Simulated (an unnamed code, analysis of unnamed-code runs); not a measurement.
# Migration in RbIO3 (R3m): V_O hop (3.2 Å), charge 0

Aim: the barrier of one jump in RbIO3 (R3m) at charge 0: V_O hop (3.2 Å). The model is a cell of 40 host atoms with 1 O taken out; O is the atom that moves.

Method: plane-wave PAW DFT, PBEsol; nudged elastic band between two relaxed defect structures, in the unnamed code.

### Step 1. Starting point

The cell holds 39 atoms: 8 Rb, 8 I and 23 O. Its edges and angles: a = 8.964 Å, b = 8.964 Å, c = 8.964 Å, α = 89.5°, β = 89.5°, γ = 89.5°. It derives from RbIO3 (space group R3m). Nearest the centre at fractional (0.519, 0.410, 0.658): O38 at 1.60 Å, I36 at 1.63 Å, O20 at 2.53 Å, Rb26 at 2.68 Å, Rb6 at 2.86 Å, O39 at 2.95 Å, I31 at 3.19 Å, O33 at 3.36 Å.

The cell's shortest repeat is 9.0 Å.

### Step 2. Relaxation of the start point, charge 0

A barrier is counted from a minimum, so both ends are relaxed first. Small random displacements break the symmetry of the ideal sites, so that the defect can distort if it gains by it.

q0.start/input.yaml

```yaml
crystal:
  lattice:
    - [6.3097454, 3.64293324, 5.22176751]
    - [-6.3097454, 3.64293324, 5.22176751]
    - [0.0, -7.28586638, 5.22176758]
  atoms:
    - { symbol: Rb, position: [0.2571769, 0.2571769, 0.2571769] }
    - { symbol: I, position: [0.00137521, 0.00137521, 0.00137521] }
    - { symbol: O, position: [0.01960958, 0.29807874, 0.01960958] }
    - { symbol: O, position: [0.01960958, 0.01960958, 0.29807874] }
    - { symbol: O, position: [0.29807874, 0.01960958, 0.01960958] }
    - { symbol: Rb, position: [0.2571769, 0.2571769, 0.7571769] }
    - { symbol: I, position: [0.00137521, 0.00137521, 0.50137521] }
    - { symbol: O, position: [0.01960958, 0.29807874, 0.51960958] }
    - { symbol: O, position: [0.01960958, 0.01960958, 0.79807874] }
    - { symbol: O, position: [0.29807874, 0.01960958, 0.51960958] }
    - { symbol: Rb, position: [0.2571769, 0.7571769, 0.2571769] }
    - { symbol: I, position: [0.00137521, 0.50137521, 0.00137521] }
    - { symbol: O, position: [0.01960958, 0.79807874, 0.01960958] }
    - { symbol: O, position: [0.01960958, 0.51960958, 0.29807874] }
    - { symbol: O, position: [0.29807874, 0.51960958, 0.01960958] }
    - { symbol: Rb, position: [0.2571769, 0.7571769, 0.7571769] }
    - { symbol: I, position: [0.00137521, 0.50137521, 0.50137521] }
    - { symbol: O, position: [0.01960958, 0.79807874, 0.51960958] }
    - { symbol: O, position: [0.01960958, 0.51960958, 0.79807874] }
    - { symbol: O, position: [0.29807874, 0.51960958, 0.51960958] }
    - { symbol: Rb, position: [0.7571769, 0.2571769, 0.2571769] }
    - { symbol: I, position: [0.50137521, 0.00137521, 0.00137521] }
    - { symbol: O, position: [0.51960958, 0.29807874, 0.01960958] }
    - { symbol: O, position: [0.51960958, 0.01960958, 0.29807874] }
    - { symbol: O, position: [0.79807874, 0.01960958, 0.01960958] }
    - { symbol: Rb, position: [0.7571769, 0.2571769, 0.7571769] }
    - { symbol: I, position: [0.50137521, 0.00137521, 0.50137521] }
    - { symbol: O, position: [0.51960958, 0.01960958, 0.79807874] }
    - { symbol: O, position: [0.79807874, 0.01960958, 0.51960958] }
    - { symbol: Rb, position: [0.7571769, 0.7571769, 0.2571769] }
    - { symbol: I, position: [0.50137521, 0.50137521, 0.00137521] }
    - { symbol: O, position: [0.51960958, 0.79807874, 0.01960958] }
    - { symbol: O, position: [0.51960958, 0.51960958, 0.29807874] }
    - { symbol: O, position: [0.79807874, 0.51960958, 0.01960958] }
    - { symbol: Rb, position: [0.7571769, 0.7571769, 0.7571769] }
    - { symbol: I, position: [0.50137521, 0.50137521, 0.50137521] }
    - { symbol: O, position: [0.51960958, 0.79807874, 0.51960958] }
    - { symbol: O, position: [0.51960958, 0.51960958, 0.79807874] }
    - { symbol: O, position: [0.79807874, 0.51960958, 0.51960958] }
basis:
  ecutwfc: 420
  xc_grid: 2
hamiltonian:
  xc: pbesol
kpoints:
  mp_grid: { grid: [1, 1, 1], shift: [0.25, 0.25, 0.25] }
scf:
  occupations: { method: fixed }
  max_iter: 80
output:
  forces: true
relax:
  f_tol: 0.02
  max_steps: 70
  random_displacement: { amplitude: 0.03, seed: 4737 }
```

On the command line:

```console
$ dft run input.yaml --threads 4 --pin off --max-ram 7536MiB --backend cpu --events-out ev --progress --plain --runs-dir out
```

Numbers of over 12 decimals in the logs are rounded to 6 here.

Log:

```text
[... repeated set-up lines and file paths are left out, and long positions are rounded to six places ...]
The last accepted step is kept in <dir> (removed where the run ends without a failure and the disk answers)
Engine: dft, aarch64-unknown-linux-gnu
Pseudopotentials: kind: paw
Pseudopotential: Rb, paw, valence charge 9, recommended cutoff 420 eV (normal), Rb.paw
Pseudopotential: I, paw, valence charge 17, recommended cutoff 420 eV (normal), I.paw
Pseudopotential: O, paw, valence charge 6, recommended cutoff 420 eV (normal), O.paw
Functional definition: PBEsol
  exchange = pbesol_x
  correlation = pbesol_c
Crystal: 39 atoms, lattice volume = 720.165 Å³
Basis set: ecut = 420 eV, 14075 PW (Γ), exchange–correlation on 120×120×120 points (8 copies of the dense FFT grid, shifted against one another)
Bands: 212, of which v1, the nominal top of the filled ones, is band 173 counted from 1 (172 counted from 0)
Symmetry: 1 space group operations
k-points: 1
Non-local potential: Rb, projectors of the file, l = 0: 3, l = 1: 2, l = 2: 2
Non-local potential: I, projectors of the file, l = 0: 2, l = 1: 2, l = 2: 2, l = 3: 2
Non-local potential: O, projectors of the file, l = 0: 2, l = 1: 2, l = 2: 1
PAW form: soft (Blöchl's): semilocal exchange-correlation on the pseudo side does not see the compensation charge
PAW frozen core: Rb, regenerated for the run's functional, and the local potential with it (the file was generated under x = pbe(κ = 0.804, μ = 0.219515), c = pbe(β = 0.066725))
PAW frozen core: I, regenerated for the run's functional, and the local potential with it (the file was generated under x = pbe(κ = 0.804, μ = 0.219515), c = pbe(β = 0.066725))
PAW frozen core: O, regenerated for the run's functional, and the local potential with it (the file was generated under x = pbe(κ = 0.804, μ = 0.219515), c = pbe(β = 0.066725))
PAW one-centre angular grid: Rb, 110 points (default); XC on 64 Gauss nodes
PAW one-centre angular grid: I, 590 points (default); XC on 64 Gauss nodes
PAW one-centre angular grid: O, 110 points (default); XC on 64 Gauss nodes
Initial density: superposition of atomic densities (neutral atoms: chi_scale 0, normalization atom), corrected by the library's trained network
Initial wavefunctions: pseudopotential atomic-orbital guess
Functional: x = pbesol(κ = 0.804, μ = 0.123457), c = pbesol(β = 0.046)
SCF iter   1: F=—  HF=-98072.802486 eV  |F-HF|=—  |Δ(HF+E_count)|=         —  Δρ=1.30e-2  dr2=1.05e0  ethr=1.77e-3  ⟨swp⟩=6.0  Hψ=808  notcnv=0  defer=34
preconditioner: auto → Resta (q_TF=auto, 2.415 Å⁻¹)  ε∞=3.7  [insulator: Δε(μ)=2.079 eV  Ē_g=13.211 eV  n_scr=172 (ndim 8)  ℏωp=21.9 eV  f_vac=0.053  ε∞_Penn≈3.7]
SCF iter   2: F=—  HF=-98072.546882 eV  |F-HF|=—  |Δ(HF+E_count)|=   2.56e-1  Δρ=3.57e-3  dr2=6.40e-2  ethr=3.02e-4  ⟨swp⟩=3.0  Hψ=351  notcnv=0  defer=37
SCF iter   3: F=—  HF=-98072.535121 eV  |F-HF|=—  |Δ(HF+E_count)|=   1.18e-2  Δρ=1.33e-3  dr2=1.30e-2  ethr=1.85e-5  ⟨swp⟩=3.0  Hψ=307  notcnv=0  defer=37
SCF iter   4: F=—  HF=-98072.535295 eV  |F-HF|=—  |Δ(HF+E_count)|=   1.74e-4  Δρ=8.26e-4  dr2=5.05e-3  ethr=3.75e-6  ⟨swp⟩=3.0  Hψ=316  notcnv=0  defer=37
SCF iter   5: F=—  HF=-98072.533500 eV  |F-HF|=—  |Δ(HF+E_count)|=   1.79e-3  Δρ=2.24e-4  dr2=4.00e-4  ethr=1.46e-6  ⟨swp⟩=2.0  Hψ=275  notcnv=0  defer=37
SCF iter   6: F=—  HF=-98072.533575 eV  |F-HF|=—  |Δ(HF+E_count)|=   7.47e-5  Δρ=8.00e-5  dr2=5.06e-5  ethr=1.16e-7  ⟨swp⟩=2.0  Hψ=280  notcnv=0  defer=37
SCF iter   7: F=—  HF=-98072.533582 eV  |F-HF|=—  |Δ(HF+E_count)|=   7.01e-6  Δρ=4.36e-5  dr2=1.38e-5  ethr=2.89e-9  ⟨swp⟩=5.0  Hψ=696  notcnv=0
SCF iter   8: F=-98072.533583 eV  HF=-98072.533583 eV  |F-HF|=2.97e-7  |Δ(HF+E_count)|=   1.33e-6  Δρ=1.62e-5  dr2=2.05e-6  ethr=2.89e-9  ⟨swp⟩=4.0  Hψ=665  notcnv=0
SCF 1 converged in 8 iterations: F = -98072.533583 eV  dr2 = 2.05e-6
  greatest PAW one-centre occupation: 1.000 electrons in one spin orbital (limit 2), on the I atom at site 11 (counted from 0), in its partial waves of l = 2
relax step   1: F+E_penalty+E_count = -98072.53358306 eV  Δ(F+E_penalty+E_count) = +0.000e0 eV  max|allowed force component| = 1.901e0 eV/Å  Δτ_max = 0.0000 Å  (8 SCF iters, dr2 threshold 1.00e-5 eV, accepted)
[... the SCF cycles and remarks between the steps are left out from here to the last step ...]
relax step   2: F+E_penalty+E_count = -98072.88071771 eV  Δ(F+E_penalty+E_count) = -3.471e-1 eV  max|allowed force component| = 6.817e-1 eV/Å  Δτ_max = 0.1941 Å  (8 SCF iters, dr2 threshold 1.00e-4 eV, accepted)
relax step   3: F+E_penalty+E_count = -98073.00261024 eV  Δ(F+E_penalty+E_count) = -1.219e-1 eV  max|allowed force component| = 2.916e-1 eV/Å  Δτ_max = 0.0520 Å  (6 SCF iters, dr2 threshold 2.90e-5 eV, accepted)
relax step   4: F+E_penalty+E_count = -98073.00492987 eV  Δ(F+E_penalty+E_count) = -2.320e-3 eV  max|allowed force component| = 1.271e-1 eV/Å  Δτ_max = 0.1276 Å  (8 SCF iters, dr2 threshold 1.09e-5 eV, accepted)
relax step   5: F+E_penalty+E_count = -98073.00752390 eV  Δ(F+E_penalty+E_count) = -2.594e-3 eV  max|allowed force component| = 2.342e-1 eV/Å  Δτ_max = 0.0908 Å  (8 SCF iters, dr2 threshold 2.96e-6 eV, accepted)
relax step   6: F+E_penalty+E_count = -98073.02580338 eV  Δ(F+E_penalty+E_count) = -1.828e-2 eV  max|allowed force component| = 5.175e-2 eV/Å  Δτ_max = 0.0692 Å  (8 SCF iters, dr2 threshold 1.04e-5 eV, accepted)
relax step   7: F+E_penalty+E_count = -98073.02825341 eV  Δ(F+E_penalty+E_count) = -2.450e-3 eV  max|allowed force component| = 8.456e-2 eV/Å  Δτ_max = 0.0588 Å  (9 SCF iters, accepted)
relax step   8: F+E_penalty+E_count = -98073.03037958 eV  Δ(F+E_penalty+E_count) = -2.126e-3 eV  max|allowed force component| = 1.408e-2 eV/Å  Δτ_max = 0.0197 Å  (8 SCF iters, dr2 threshold 4.47e-7 eV, accepted)
iter 1 solved again at ethr=2.76e-11 eV; its pass at ethr=3.10e-3 eV (dr2=9.54e-8 eV) is discarded
SCF iter   1: F=—  HF=-98073.030575 eV  |F-HF|=—  |Δ(HF+E_count)|=         —  Δρ=4.14e-6  dr2=9.59e-8  ethr=2.76e-11  ⟨swp⟩=1.0  Hψ=470  notcnv=0  defer=37
SCF iter   2: F=—  HF=-98073.030380 eV  |F-HF|=—  |Δ(HF+E_count)|=   1.95e-4  Δρ=2.33e-6  dr2=3.73e-8  ethr=2.76e-11  ⟨swp⟩=4.0  Hψ=687  notcnv=0
SCF iter   3: F=-98073.030380 eV  HF=-98073.030380 eV  |F-HF|=1.52e-8  |Δ(HF+E_count)|=   8.06e-9  Δρ=1.24e-6  dr2=1.14e-8  ethr=1.08e-11  ⟨swp⟩=2.0  Hψ=584  notcnv=0
SCF 9 converged in 3 iterations: F = -98073.030380 eV  dr2 = 1.14e-8
relax step   9: F+E_penalty+E_count = -98073.03037962 eV  Δ(F+E_penalty+E_count) = -4.414e-8 eV  max|allowed force component| = 1.408e-2 eV/Å  Δτ_max = 0.0000 Å  (3 SCF iters, accepted)
SCF converged after 3 iterations
Free energy (F): -98073.030380 eV
Harris-Foulkes:  -98073.030380 eV  (|F-HF|=1.52e-8)
Internal energy: -98073.030380 eV  (E = F + TS)
E sigma→0 (E₀):  -98073.030380 eV
Fermi energy:    6.427540 eV
--- Per-component energies (eV) ---
  E_band       = -3962.277677
  E_kinetic    = 7083.689088
  E_local      = -30739.821496  (includes V_loc(G=0)·N_el)
  E_nonlocal   = 1791.382443
  E_hartree    = 13302.994435
  E_xc         = -3731.658836
  E_vxc        = -4273.384481  (∫ρ·V_xc dr)
  E_paw        = -61932.148187  (= ΣΔE_a)
  E_vpaw       = -4430.189164  (= ΣTr[D̂ρ^β])
  E_aug_tail   = 0.056633  (compensation charges beyond the density's cutoff)
  E_ewald      = -23852.622584
  E_core_change = 5.098124  (= ΣΔE_core)
  E_smearing   = -0.000000  (= −TS)
  E_closure    = -0.000000  (closes the sum)
  Σ components = -98073.030380   (vs F -98073.030380, Δ=0.00e0)
--- Forces (eV/Å), atoms counted from 1 ---
  atom   1  Rb    -0.00129662     0.00128477    -0.00003795
  atom   2  I      0.00320846    -0.00145400    -0.00146318
  atom   3  O     -0.00260283     0.00137683     0.00130185
  atom   4  O      0.00153380    -0.00297062     0.00424592
  atom   5  O      0.00318881    -0.00003517     0.00411764
  atom   6  Rb    -0.00374472    -0.00068882    -0.00028848
  atom   7  I     -0.00508259     0.00242295    -0.00765211
  atom   8  O      0.00127240    -0.00474600    -0.00013037
  atom   9  O      0.00052313    -0.00040903    -0.00163433
  atom  10  O     -0.00371909     0.00336653     0.00013869
  atom  11  Rb    -0.00089882     0.00092098    -0.00232587
  atom  12  I      0.00229620    -0.00134118    -0.00590756
  atom  13  O      0.00050597    -0.00023668    -0.00159131
  atom  14  O      0.00354265    -0.00163953     0.00447885
  atom  15  O      0.00139377    -0.00282675     0.00363757
  atom  16  Rb    -0.00001013    -0.00290771     0.00226302
  atom  17  I     -0.00259801    -0.00052913     0.00207948
  atom  18  O      0.00137918    -0.00029731     0.00410334
  atom  19  O     -0.00083799     0.00349275    -0.00184671
  atom  20  O      0.00819144     0.00565973    -0.00094590
  atom  21  Rb    -0.00218752     0.00269104    -0.00090793
  atom  22  I     -0.00535083     0.00345917    -0.00769738
  atom  23  O      0.00450778     0.00080773    -0.00007287
  atom  24  O     -0.00470845     0.00210362     0.00058337
  atom  25  O      0.00126372     0.00003944    -0.00134475
  atom  26  Rb    -0.00615044     0.00407535     0.00197589
  atom  27  I      0.01407647    -0.00781436     0.00754094
  atom  28  O      0.00099523     0.00725923    -0.00266685
  atom  29  O     -0.00591575    -0.00468644    -0.00286319
  atom  30  Rb     0.00215421     0.00182651     0.00123614
  atom  31  I     -0.00095808     0.00270793     0.00344150
  atom  32  O      0.00181718    -0.00185299     0.00408495
  atom  33  O     -0.00118830    -0.00719026    -0.00143747
  atom  34  O     -0.00271295    -0.00048959    -0.00116044
  atom  35  Rb     0.00183617    -0.00131285     0.00046920
  atom  36  I     -0.00216644    -0.00014102     0.00365805
  atom  37  O     -0.00259455     0.00161976    -0.00059377
  atom  38  O      0.00301174     0.00361538    -0.00316612
  atom  39  O     -0.00192772    -0.00519062    -0.00363061
  max |Σ_I F_I| component: 4.64e-5 eV/Å
--- Relaxed structure (9 steps of the walk, 9 accepted, 0 SCFs on fresh bases) ---
  F+E_penalty+E_count = -98073.03037962 eV   max|allowed force component| = 1.408e-2 eV/Å
  atoms:
    - { symbol: Rb, position: [0.252301, 0.261338, 0.252348] }
    - { symbol: I, position: [0.003799, -0.004020, 0.003888] }
    - { symbol: O, position: [0.013170, 0.299869, 0.013272] }
    - { symbol: O, position: [0.019049, 0.025393, 0.298364] }
    - { symbol: O, position: [0.298314, 0.025448, 0.018973] }
    - { symbol: Rb, position: [0.248120, 0.260518, 0.767217] }
    - { symbol: I, position: [0.001717, 0.002441, 0.501333] }
    - { symbol: O, position: [0.015062, 0.292749, 0.526688] }
    - { symbol: O, position: [0.020990, 0.011868, 0.800226] }
    - { symbol: O, position: [0.299587, 0.051088, 0.521466] }
    - { symbol: Rb, position: [0.261933, 0.748651, 0.261976] }
    - { symbol: I, position: [0.000981, 0.504615, 0.001066] }
    - { symbol: O, position: [0.026603, 0.793640, 0.026638] }
    - { symbol: O, position: [0.018335, 0.509070, 0.298313] }
    - { symbol: O, position: [0.298321, 0.508909, 0.018218] }
    - { symbol: Rb, position: [0.264489, 0.752135, 0.748932] }
    - { symbol: I, position: [0.002347, 0.495885, 0.502456] }
    - { symbol: O, position: [0.021534, 0.798694, 0.513194] }
    - { symbol: O, position: [0.019193, 0.525122, 0.797922] }
    - { symbol: O, position: [0.289365, 0.506636, 0.519466] }
    - { symbol: Rb, position: [0.767216, 0.260490, 0.248210] }
    - { symbol: I, position: [0.501282, 0.002422, 0.001733] }
    - { symbol: O, position: [0.526794, 0.292694, 0.015051] }
    - { symbol: O, position: [0.521287, 0.051052, 0.299668] }
    - { symbol: O, position: [0.800141, 0.011829, 0.021187] }
    - { symbol: Rb, position: [0.768756, 0.254955, 0.768807] }
    - { symbol: I, position: [0.501844, 0.022118, 0.501935] }
    - { symbol: O, position: [0.520981, 0.020828, 0.798072] }
    - { symbol: O, position: [0.798046, 0.020830, 0.520923] }
    - { symbol: Rb, position: [0.748855, 0.752131, 0.264628] }
    - { symbol: I, position: [0.502465, 0.495817, 0.002331] }
    - { symbol: O, position: [0.513061, 0.798671, 0.021520] }
    - { symbol: O, position: [0.519248, 0.506470, 0.289455] }
    - { symbol: O, position: [0.797846, 0.525152, 0.019384] }
    - { symbol: Rb, position: [0.748840, 0.754053, 0.748844] }
    - { symbol: I, position: [0.499661, 0.486557, 0.499758] }
    - { symbol: O, position: [0.512001, 0.819877, 0.512103] }
    - { symbol: O, position: [0.520585, 0.515123, 0.798521] }
    - { symbol: O, position: [0.798528, 0.515180, 0.520463] }
```

The job ended after 49 s (4 threads of Arm Neoverse V2, shared host; peak memory 1 GiB).

The steps of the relaxation:

```
step  energy less that of the first step (eV)  largest force component (eV/Å)
   1                                   0.0000                          1.9014
   2                                  -0.3471                          0.6817
   3                                  -0.4690                          0.2916
   4                                  -0.4713                          0.1271
   5                                  -0.4739                          0.2342
   6                                  -0.4922                          0.0517
   7                                  -0.4947                          0.0846
   8                                  -0.4968                          0.0141
   9                                  -0.4968                          0.0141
```

The atoms that moved most (Å, from the sites as typed, ahead of the random displacement, the mean shift of all atoms taken out):

```
atom      dx      dy      dz  length
 O10  -0.187   0.106   0.182   0.282
 O24  -0.186   0.108   0.181   0.281
 O37  -0.184   0.106   0.035   0.215
 I27  -0.126   0.072   0.114   0.184
Rb26   0.089  -0.051   0.110   0.150
 O33   0.083   0.013  -0.116   0.143
 O20   0.029  -0.079  -0.114   0.142
 I36   0.085  -0.049  -0.095   0.136
```

Final coordinates:

```xyz
39
Lattice="6.3097 3.6429 5.2218 -6.3097 3.6429 5.2218 0.0000 -7.2859 5.2218" Properties=species:S:1:pos:R:3 pbc="T T T"
Rb   -0.0570    0.0326    3.9998
I     0.0493   -0.0291    0.0191
O    -1.8090    1.0437    1.7039
O    -0.0400   -2.0119    1.7901
O     1.7217    1.0412    1.7897
Rb   -0.0782   -3.7369    6.6622
I    -0.0046   -3.6375    2.6396
O    -1.7521   -2.7160    4.3576
O     0.0576   -5.7106    4.3502
O     1.5680   -2.5218    4.5541
Rb   -3.0711    1.7728    6.6450
I    -3.1778    1.8341    2.6457
O    -4.8398    2.7940    4.4222
O    -3.0964   -0.2522    4.3117
O    -1.3288    2.8080    4.3103
Rb   -3.0769   -1.7531    9.2193
I    -3.1141   -1.8458    5.2254
O    -4.9037   -0.7510    6.9628
O    -3.1923   -3.8307    7.0088
O    -1.3709   -0.8850    6.8691
Rb    3.1973    1.9354    6.6625
I     3.1477    1.8223    2.6393
O     1.4771    2.8757    4.3578
O     2.9671   -0.0983    4.5534
O     4.9740    2.8036    4.3505
Rb    3.2420   -1.8721    9.3601
I     3.0269   -1.7483    5.3570
O     3.1558   -3.8409    6.9966
O     4.9040   -0.8123    6.9961
Rb   -0.0207    3.5399    9.2196
I     0.0420    3.6197    5.2250
O    -1.8021    4.6218    6.9619
O     0.0806    1.6277    6.8675
O     1.7206    4.6784    7.0096
Rb   -0.0329    0.0190   11.7580
I     0.0827   -0.0484    7.7594
O    -1.9426    1.1208    9.6288
O     0.0345   -2.0449    9.5779
O     1.7879    0.9937    9.5776
```

Neighbours of O38 at the end:

```
atom  distance (Å)
 I31         1.839
 I36         2.701
 O23         2.771
 O15         2.789
Rb35         3.003
Rb16         3.146
 O34         3.194
Rb26         3.220
 O32         3.248
 O20         3.265
```

Numbers from this step:

```yaml
free_energy: -98073.0304 eV
largest_move_from_the_ideal_geometry_of_this_structure_a_common_shift_of_the_far_atoms_taken_out: 0.2669 Å
```

The relaxation gained 0.497 eV and ended with a largest force component of 0.014 eV/Å.

(Continued in part 2 of 4.)

[Logs are printed without paths, hosts, clocks, repeated set-up lines and the standing remarks that a program may print on its own settings, such as how far it seeks lower states.]

[Hosts, paths, dates, database ids (printed as entryN), source tags and the programs' standing remarks are cut or masked in the printed files.]
